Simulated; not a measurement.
# TiAl2O5 (Cmcm): V_Al-V_O, q = −1, part 2 of 2

Wanted: the geometry of V_Al-V_O at charge −1 in TiAl2O5 (Cmcm), and the states that it brings. We take a cell of 96 host atoms with 1 Al and 1 O taken out.

Plane-wave PAW DFT, PBEsol; relaxation and single points of a defect supercell at fixed charge in a uniform background.

So far: Starting point; Geometry, PBEsol.

## Step 3: Single point

Level of this step: plane-wave PAW DFT, PBEsol; single point of a charged defect supercell on the structure relaxed with PBEsol.

This run also reports how far each state near the gap is spread.

Input file qm1.point/input.yaml:

```yaml
crystal:
  checkpoint: "../qm1.relax.run"
  host: checkpoint
total_charge: -1
basis:
  ecutwfc: 420
  xc_grid: 2
hamiltonian:
  xc: pbesol
kpoints:
  mp_grid: { grid: [1, 1, 1] }
scf:
  occupations: { method: fermi_dirac, width: 0.01 }
  max_iter: 60
output:
  forces: true
  eigenvalues: true
  charged_corrections:
    epsilon: [4.04, 4.01, 4.42]
    static_epsilon: [10.47, 9.5, 23.16]
    defect_position: [0.483968, 0.451903, 0.586257]
  eigenstates: { localisation: true }
  populations: true
  band_densities: [{ bands: [v1, v1] }, { bands: [c1, c1] }]
  write_density: true
  write_potential: true
  volumetric_format: npy
checkpoint:
  read: "../qm1.relax.run"
  write: "../qm1.point.run"
  compress: false
  write_wavefunctions: false
  write_every: 100000
```

Launch:

```sh
> dft run input.yaml --threads 4 --pin off --max-ram 6594MiB --backend cpu --events-out ev --progress --plain --runs-dir out
```

Numbers of over 12 decimals in the logs are rounded to 6 here.

Output:

```text
[...]
crystal.checkpoint: the structure is that of <dir>, a `relax` run, at its step 8: its result, under pbesol at a charge of -1 e; 94 atoms read, 0 with a starting moment; crystal.structure_sha256 for this input is
[...]
Crystal: 94 atoms, lattice volume = 975.729 Å³
Basis set: ecut = 420 eV, 19047 PW (Γ), exchange–correlation on 150×144×144 points (8 copies of the dense FFT grid, shifted against one another)
Bands: 378, of which v1, the nominal top of the filled ones, is band 284 counted from 1 (283 counted from 0)
Symmetry: 1 space group operations
[...]
k-points: 1
[...]
Stability of the state it starts from, as read at its close in the unpolarized treatment: not read negative (Ritz values of 1 − χ₀K, real part plus size of imaginary part, from 1.2 to 1.8, by its mixing steps under no symmetry)
[...]
iter 1 solved again at ethr=2.04e-11 eV; its pass at ethr=3.10e-3 eV (dr2=1.16e-7 eV) is discarded
[...]
SCF iter   2: F=-74968.058916 eV  HF=-74968.058916 eV  |F-HF|=2.81e-8  |Δ(HF+E_count)|=   8.70e-5  Δρ=2.78e-6  dr2=6.10e-8  ethr=1.76e-11  ⟨swp⟩=7.0  Hψ=2511  notcnv=0
SCF 1 converged in 2 iterations: F = -74968.058916 eV  dr2 = 6.10e-8
[...]
SCF converged after 2 iterations
Free energy (F): -74968.058916 eV
[...]
Internal energy: -74968.058916 eV  (E = F + TS)
E sigma→0 (E₀):  -74968.058916 eV
Fermi energy:    7.939490 eV
[...]
--- Forces (eV/Å), atoms counted from 1 ---
  atom   1  Ti     0.00110970     0.00196574     0.00020017
  atom   2  Ti     0.00188150     0.00141180    -0.00241559
  [... 6 atoms left out ...]
  atom   9  O     -0.00065117    -0.00017812    -0.00071408
  [... 30 atoms left out ...]
  atom  40  O      0.00084547     0.00118235    -0.00081645
  atom  41  O     -0.00071319    -0.00053474     0.00338731
  [... 3 atoms left out ...]
  atom  45  O     -0.00126570    -0.00042018     0.00056704
  atom  46  O     -0.00022268    -0.00101429    -0.00071398
  [... 2 atoms left out ...]
  atom  49  Ti    -0.00031535    -0.00110572    -0.00248683
  [... 3 atoms left out ...]
  atom  53  Al     0.00050346     0.00047415     0.00048190
  [... 2 atoms left out ...]
  atom  56  O     -0.00017404    -0.00020295     0.00037636
  atom  57  O     -0.00176126    -0.00050994    -0.00032177
  [... 1 atom left out ...]
  atom  59  O      0.00019323     0.00047554     0.00054173
  [... 35 atoms left out ...]
  max |Σ_I F_I| component: 4.23e-5 eV/Å
[...]
F Makov-Payne    = n/a  (the rows are of the electrons' constant alone; dft place-levels tells what screens the charge)
[...]
--- Band table (eV) ---
[...]
--- Löwdin populations: 94 sites ---
  site symbol       q [e]
     0     Ti     10.5849
     1     Ti     10.5817
  [... 6 atoms left out ...]
     8      O      6.7446
  [... 30 atoms left out ...]
    39      O      6.7414
    40      O      6.7532
  [... 3 atoms left out ...]
    44      O      6.6040
    45      O      6.6152
  [... 2 atoms left out ...]
    48     Ti     10.6129
  [... 3 atoms left out ...]
    52     Al      1.7621
  [... 2 atoms left out ...]
    55      O      6.7560
    56      O      6.8061
  [... 1 atom left out ...]
    58      O      6.5780
  [... 35 atoms left out ...]
  spilling = 0.006275 (of n_electrons = 568.000000)
--- Band densities, each state counted as filled ---
  window                                       electrons  max residual (eV)  cut levels
  bands: [v1, v1]                               2.000000            8.6e-10           0
  bands: [c1, c1]                               2.000000             4.2e-5           0
```

The job ended after 9.6 s (4 threads of Arm Neoverse V2, shared host; peak memory 1.3 GiB; 35 s of CPU time).

States next to the filling edge at the first k-point, on the run's own zero (eigenstates.tsv). The participation number counts the atoms that a state is spread over, of 94; bands count from 0.

```tsv
spin	band	energy (eV)	occupation	participation	largest share on	share
both	278	6.332	2.00	34.6	O43	0.07
both	279	6.425	2.00	20.3	O12	0.14
both	280	6.637	2.00	22.0	O40	0.12
both	281	6.674	2.00	12.7	O40	0.21
both	282	6.717	2.00	3.7	O41	0.49
both	283	6.750	2.00	6.2	O9	0.37
both	284	9.129	0.00	2.1	Ti49	0.68
both	285	9.589	0.00	6.3	Ti79	0.33
both	286	9.731	0.00	2.5	Ti79	0.62
both	287	9.790	0.00	8.9	Ti80	0.20
both	288	9.825	0.00	6.2	Ti48	0.34
```

Under PBEsol at the zone centre alone, the highest filled state is spread over 6 of 94 atoms, and the lowest empty one, 2.38 eV above it, is spread over 2 of 94 atoms.

Löwdin populations of the atoms near the centre, and their excess over far atoms of the same element, which can also hold differences between inequivalent host sites (the log counts sites from 0):

```tsv
atom	distance from the centre (Å)	electrons	excess
O46	1.97	6.615	-0.116
O9	2.35	6.745	0.014
O40	2.37	6.741	0.011
Al53	2.40	1.762	-0.023
O45	2.60	6.604	-0.127
O59	2.79	6.578	-0.153
Ti49	2.98	10.613	0.023
O56	3.10	6.756	0.025
```

Smooth density of the highest filled band in the bc plane at fractional x = 0.484, through the centre, with atoms of Ti and Al and O within 0.45 Å of it.

Values in units of 1e-2 Å⁻³, 13 rows by 16 columns, each cell a mean:
```
0.3 0.3 0.0 0.0 0.0 0.0 0.0 0.1 0.0 0.0 0.0 0.0 0.0 0.0 0.0 0.0
1.2 0.9 0.0 0.3 0.4 0.0 0.0 0.0 0.1 0.0 0.0 0.0 0.0 0.0 0.0 0.0
0.1 0.1 0.1 0.5 0.6 0.4 0.1 0.0 0.1 0.0 0.0 0.0 0.0 0.0 0.0 0.0
0.1 0.0 0.0 0.1 1.2 0.9 0.1 0.0 0.0 0.0 0.0 0.0 0.0 0.0 0.0 0.1
0.6 0.2 0.0 0.0 0.1 0.1 0.0 0.0 0.0 0.0 0.0 0.0 0.0 0.0 0.1 0.4
0.2 0.3 0.0 0.0 0.2 0.2 0.1 0.0 0.0 0.0 0.0 0.0 0.0 0.0 0.0 0.1
0.0 0.0 0.0 0.0 0.0 0.0 0.2 0.6 0.1 0.0 0.0 0.0 0.0 0.0 0.0 0.0
0.0 0.0 0.0 0.0 0.0 0.1 2.2 6.6 0.4 0.0 0.0 0.0 0.0 0.0 0.0 0.2
0.0 0.0 0.0 0.0 0.0 0.1 0.4 3.2 1.3 0.1 0.0 0.0 0.0 0.0 0.0 0.0
0.0 0.0 0.0 0.0 0.1 0.5 0.7 0.4 0.1 0.0 0.0 0.0 0.0 0.0 0.0 0.0
0.0 0.0 0.0 0.0 0.1 0.2 0.2 0.9 0.2 0.0 0.0 0.0 0.0 0.0 0.0 0.0
0.0 0.0 0.0 0.0 0.0 0.0 0.4 2.3 0.3 0.0 0.0 0.0 0.0 0.0 0.0 0.0
0.0 0.0 0.0 0.0 0.0 0.0 0.4 0.8 0.1 0.0 0.0 0.0 0.0 0.0 0.0 0.0
```
Columns run along b (10.0 Å), rows up along c (9.6 Å). Atoms in or near the plane, at fractional coordinates: Ti at (0.32, 0.26), Al at (0.35, 0.94), O at (0.46, 0.11), O at (0.05, 0.88), O at (0.46, 0.38), O at (0.04, 0.62), Al at (0.87, 0.95), Al at (0.86, 0.56), O at (0.96, 0.12), O at (0.55, 0.86), O at (0.95, 0.39).

Smooth density of the lowest empty band in the bc plane at fractional x = 0.484, through the centre, with atoms of Ti and Al and O within 0.45 Å of it.

Ten steps, logarithmic in the rise over the least value, from '0' (0.00 Å⁻³) to '9' (0.21 Å⁻³), each cell a mean:
```
0000000000000000000000221000
0000000000000000012220121000
1000000000000000024553011100
0000000000000000015776211100
0000000000000001233676211100
0000000000000001479842111000
0000000000000001479973000000
0000000000000001367863000000
0000000000000000135531010000
0000000000000000012100110000
0000000000000000000001110000
0000000000000000000000100000
0000000000000000000000000000
0000000000000000000000000000
0000000000000000000000000000
0000000000000000000000000000
0000000000000000000000110000
0000000000000000000000110000
0000000000000000000000110000
0000000000000000000000110000
0000000000000000000000000000
0000000000000000000000000010
0000000000000000000000000000
0000000000000000000000111000
```
Columns run along b (10.0 Å), rows up along c (9.6 Å). Atoms in or near the plane, at fractional coordinates: Ti at (0.32, 0.26), Al at (0.35, 0.94), O at (0.46, 0.11), O at (0.05, 0.88), O at (0.46, 0.38), O at (0.04, 0.62), Al at (0.87, 0.95), Al at (0.86, 0.56), O at (0.96, 0.12), O at (0.55, 0.86), O at (0.95, 0.39).

Electrostatic potential energy in the bc plane at fractional x = 0.484, through the centre, with atoms of Ti and Al and O within 0.45 Å of it. With pseudopotentials it is smooth inside the atoms' cores, unlike the true potential.

Ten even steps from '_' (-30 eV) to '@' (14 eV), each cell a mean:
```
%%%%%%####%%%%%%++++**++++##%%%%######%%%%%%**==++++==##
----**%%@@@@%%%%++++**++++##****%%%%%%%%%%%%**==++++++**
____==%%@@@@@@%%**++==++****..__==%%%%%%%%%%##++====**++
==--**%%%%%%%%%%%%######%%**..__--########%%%%######%%%%
@@%%%%##****##**##%%@@@@@@%%**++####++++**####%%%%@@@@@@
@@@@##++--==++++**%%@@@@@@@@@@@@%%**====++++++##@@@@@@@@
@@%%%%++--==**##%%@@@@@@@@@@@@@@%%##**********%%@@@@@@@@
++++####****##%%@@@@@@@@@@@@@@@@%%%%####%%%%%%%%%%%%@@%%
____==%%%%%%@@@@@@@@@@@@@@@@@@@@@@%%%%%%%%%%##**++**##==
____++%%@@@@@@@@@@@@@@@@@@@@@@@@@@@@@@@@%%%%++==++++++==
****##%%%%%%@@@@@@@@@@@@@@@@@@@@%%%%%%@@%%##++++**++++##
%%##**++**##@@@@@@@@@@@@@@@@@@%%######%%%%%%**==++==**%%
%%**++==++**%%@@@@@@@@@@%%%%%%##**++++##%%%%%%********##
**##++++++**%%@@@@@@@@##::..==**++==++**##%%%%%%%%==....
==##******##%%%%%%%%%%--____..**++++++**%%%%%%%%##..____
##%%%%%%%%%%%%##**==++==....==%%##**##%%%%%%##****--....
@@@@@@@@@@@@%%++::....==**##%%@@%%%%%%%%%%**--::::++**%%
@@@@@@@@@@@@##==..____--##@@@@@@@@@@@@%%##++..____--##@@
@@@@@@@@@@@@%%**::..::++%%@@@@@@@@@@@@%%%%++::__..==##%%
##@@@@%%%%@@%%%%**++**##++++%%@@%%%%%%%%%%##++====++----
::########%%%%%%%%%%%%--____--%%##**##%%%%%%%%####--____
::##**++++**%%%%@@@@%%--____::**++==++**%%%%%%%%%%==____
####++==++**##%%%%%%##**----****====++**##%%%%%%####++++
%%##**++++##%%%%##++++++##%%%%##++++++##%%%%##++++++**##
```
Columns run along b (10.0 Å; values clipped at the 3rd and 97th percentile), rows up along c (9.6 Å). Atoms in or near the plane, at fractional coordinates: Ti at (0.32, 0.26), Al at (0.35, 0.94), O at (0.46, 0.11), O at (0.05, 0.88), O at (0.46, 0.38), O at (0.04, 0.62), Al at (0.87, 0.95), Al at (0.86, 0.56), O at (0.96, 0.12), O at (0.55, 0.86), O at (0.95, 0.39).

From the caveats of place-levels on the PBEsol run of this state at the zone centre alone, each cut to its opening words:

- charge −1: how wide its charge is, is not read beside other atoms or cores, and a band state would take no correction
- charge −1: its only k-point is the zone centre, where a defect's energies can be off by tenths of an eV or more
- charge −1: the far atoms show a dipole or second moment of the defect's charge, for which the correction takes or leaves out 2.394 eV: further moments aren't read, and [...]

## Step 4: Outcome

```json
{"charge": "−1", "total moment": "none, the run has no spin polarisation", "energy gained in the first finished relaxation of this state as set up": "6.50 eV, from the randomly displaced start", "largest displacement from the ideal sites": "0.33 Å", "atoms nearest to the centre": "O 1.97, O 2.35, O 2.37, Al 2.40, O 2.60, O 2.79 Å", "correction by place-levels, image charge and alignment (PBEsol)": "0.38 eV", "highest filled state at the first k-point": "spread over 6 of 94 atoms", "lowest empty state at the first k-point": "2.38 eV above it, spread over 2 of 94 atoms"}
```

**Reading.** At charge −1 the cell relaxes by 6.50 eV from its start (a figure that depends in part on that start) in its first finished relaxation; after the last one (PBEsol) atoms stand up to 0.33 Å from the ideal sites; at the first k-point the highest filled state is spread over 6 of 94 atoms and the lowest empty one lies 2.38 eV above it. place-levels (PBEsol) holds charge −1 at 0 μB (lowest) and 2 μB (2.61 eV over the lowest), and puts (0/−1) at 0.29 eV and (−1/−2) at 3.02 eV (with band filling) above the valence top, with a gap of 3.02 eV. The energy fell by 6.500 eV from the randomly displaced start; against the sites as typed, O41 ends farthest off, by 0.33 Å, once the mean shift is taken out. Keep in mind: sampling at the zone centre alone can move energies of charged and open-shell states by tenths of an eV or more in cells of this size; PBEsol makes the gap too small and tends to spread out bound carriers.

[Logs are printed without paths, hosts, clocks, repeated set-up lines and the standing remarks that a program may print on its own settings, such as how far it seeks lower states.]

[Hosts, paths, dates, database ids (printed as entryN), source tags and the programs' standing remarks are cut or masked in the printed files.]

[A defect's name tells the site on which it was built; relaxed atoms can leave that site.]

[For some hosts the program warned that the k-mesh of the response run may be too coarse for force constants and the static dielectric constant; such warnings are not shown here.]
